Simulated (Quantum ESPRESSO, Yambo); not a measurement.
# One-shot and iterated GW across 6 crystals

How far do iterated schemes move the gap beyond G0W0, and is the step the same for all crystals?

Gaps and energies not marked as measured are computed: Yambo 5.3.0, plane waves, norm-conserving files.

The database entry behind the starting cell differs from later determinations by our own check (0.1 to 0.3 % short, probably kX units), so it need not match the best structure at ambient conditions.

## 1. Method

Loops that did not settle are left out of this table. Each loop was run until the gap settled to 0.01 to 0.02 eV. evGW0 updates the levels in G alone, evGW those in G and W, QSGW levels and orbitals. Where a scheme ran at other bands or cutoff, its change from its own G0W0 step is added to the G0W0 column.

One of the inputs, for CaS (Oldhamite):

```
HF_and_locXC
gw0
dyson
ppa
em1d
rim_cut
RandQpts= 1000000
RandGvec= 1 RL
EXXRLvcs= 56 Ry
VXCRLvcs= 224 Ry
Chimod= "HARTREE"
% BndsRnXp
 1 | 112 |
%
NGsBlkXp= 12 Ry
% LongDrXp
 1 | 1 | 1 |
%
% GbndRnge
 1 | 112 |
%
DysSolver= "n"
ExtendOut
PPAPntXp= 27.21138 eV
% QPkrange
 1 | 1 | 7 | 10 |
 7 | 7 | 7 | 10 |
%
```

## 2. The crystals

```
                        crystal  space group  atoms     Å³/atom  start   mesh  bands  screening cutoff (eV)
                CaS (Oldhamite)        Fm-3m      2        23.0    PBE  4×4×4    112                  163.3
P (buckled honeycomb monolayer)        P-3m1      2  a = 3.28 Å    PBE  6×6×1     66                  129.3
       BO (GaSe-type monolayer)        P-6m2      4  a = 2.44 Å    PBE  9×9×1     45                  108.8
                    InP (F-43m)        F-43m      2        25.3    PBE  4×4×4    127                  197.3
            AgBr (Bromargyrite)        Fm-3m      2        24.1    PBE  4×4×4    127                  197.3
                   AlN (P6_3mc)       P6_3mc      4        10.5    PBE  3×3×4    102                  129.3
```

## 3. Gaps on the mesh

In eV.

```
                        crystal  start  G0W0  evGW0  evGW
                CaS (Oldhamite)   2.35  4.24   4.45  5.18
P (buckled honeycomb monolayer)   1.93  3.33   3.56  3.92
       BO (GaSe-type monolayer)   4.88  7.17   7.17  7.67
                    InP (F-43m)   0.69  1.37   1.45  1.55
            AgBr (Bromargyrite)   0.68  2.04   2.21  2.65
                   AlN (P6_3mc)   4.22  5.50   5.70  6.14
```

## 4. Differences

```
treatment  crystals  mean change from G0W0 (eV)   least   most  mean change (% of the gap)
    evGW0         6                       +0.15  +0.002  +0.23                          +5
     evGW         6                       +0.58   +0.17  +0.94                         +17
```

## 5. Summary of results

* crystals: 6
* nearest to G0W0: evGW0, +0.15 eV on average
* farthest from G0W0: evGW, +0.58 eV on average

**Reading.** Against G0W0 the mean changes are +0.15 eV (evGW0) and +0.58 eV (evGW). Updating W usually weakens the screening, since the gap it sees is wider. Relative to its gap, AgBr (Bromargyrite) responds most to evGW: +0.61 eV on 2.04 eV. Vertex terms are left out. For AgBr and InP: the many-body steps are scalar-relativistic: spin-orbit coupling is not in them. For AgBr: a d shell, filled or nearly so, lies near the gap. One-shot GW converges very slowly in bands there, not always from below, and on a semilocal start the gap tends to come out low; starts rich in exact exchange can overshoot instead.

Measured cost of this study's runs, whether or not they are used above (PBE), on shared hosts:

| program | run | formula | atoms | k-mesh | cutoff | bands | screening cutoff | frequencies | hardware | runs | wall time |
| --- | --- | --- | --- | --- | --- | --- | --- | --- | --- | --- | --- |
| Quantum ESPRESSO's pw.x | SCF | various | 2 to 4 | 6×6×4 to 6×6×6 | 36 Ry to 80 Ry | – | – | – | 4 MPI ranks of Arm Neoverse V1 | 6 | 3.5 to 7.1 s each |
| Quantum ESPRESSO's pw.x | bands at fixed density | various | 2 to 4 | – | 36 Ry to 80 Ry | – | – | – | 4 MPI ranks of Arm Neoverse V1 | 6 | 2.4 to 5.3 s each |
| Quantum ESPRESSO's pw.x | states at fixed density | various | 2 to 4 | 3×3×4 to 9×9×1 | 36 Ry to 80 Ry | 66 to 182 | – | – | 4 MPI ranks of Arm Neoverse V1 | 6 | 4.4 to 15 s each |
| Quantum ESPRESSO's pw.x | SCF | AgBr; CaS | 2 | 6×6×6 | 56 Ry to 76 Ry | – | – | – | 4 MPI ranks of Intel Xeon Platinum 8259CL at 2.50GHz (Skylake/Cascade Lake) | 2 | 5.3 to 12 s each |
| Quantum ESPRESSO's pw.x | bands at fixed density | AgBr; CaS | 2 | – | 56 Ry to 76 Ry | – | – | – | 4 MPI ranks of Intel Xeon Platinum 8259CL at 2.50GHz (Skylake/Cascade Lake) | 2 | 5.4 to 8.8 s each |
| Quantum ESPRESSO's pw.x | states at fixed density | AgBr; CaS | 2 | 4×4×4 | 56 Ry to 76 Ry | 112 to 127 | – | – | 4 MPI ranks of Intel Xeon Platinum 8259CL at 2.50GHz (Skylake/Cascade Lake) | 2 | 5.6 to 11 s each |
| Quantum ESPRESSO's pw.x | SCF | BO | 4 | 15×15×1 | 72 Ry | – | – | – | 4 MPI ranks of Intel Xeon 6975P-C (Granite Rapids) | 1 | 10 s |
| Quantum ESPRESSO's pw.x | bands at fixed density | BO | 4 | – | 72 Ry | – | – | – | 4 MPI ranks of Intel Xeon 6975P-C (Granite Rapids) | 1 | 4.3 s |
| Quantum ESPRESSO's pw.x | states at fixed density | BO | 4 | 9×9×1 | 72 Ry | 45 | – | – | 4 MPI ranks of Intel Xeon 6975P-C (Granite Rapids) | 1 | 5.4 s |
| Quantum ESPRESSO's pw.x | cell relaxation | BO | 4 | 15×15×1 | 84 Ry | – | – | – | 4 MPI ranks of Intel Xeon 6975P-C (Granite Rapids) | 1 | 82 s |
| Quantum ESPRESSO's pw.x | cell relaxation | P | 2 | 9×9×1 | 44 Ry | – | – | – | 8 MPI ranks of Arm Neoverse V2 | 1 | 15 s |

Each time is that of one step. Some steps read the files of earlier runs, which need not all be listed here.

[Logs are printed without paths, hosts, clocks, repeated set-up lines and the standing remarks that a program may print on its own settings, such as how far it seeks lower states.]

[Left out beforehand: crystals with runaway screening, known faults of the files or negative or very small gaps, and measured values struck by readers.]

[Hosts, paths, dates, database ids (printed as entryN), source tags and the programs' standing remarks are cut or masked in the printed files.]

[This study's Quantum ESPRESSO runs used version 7.5.]
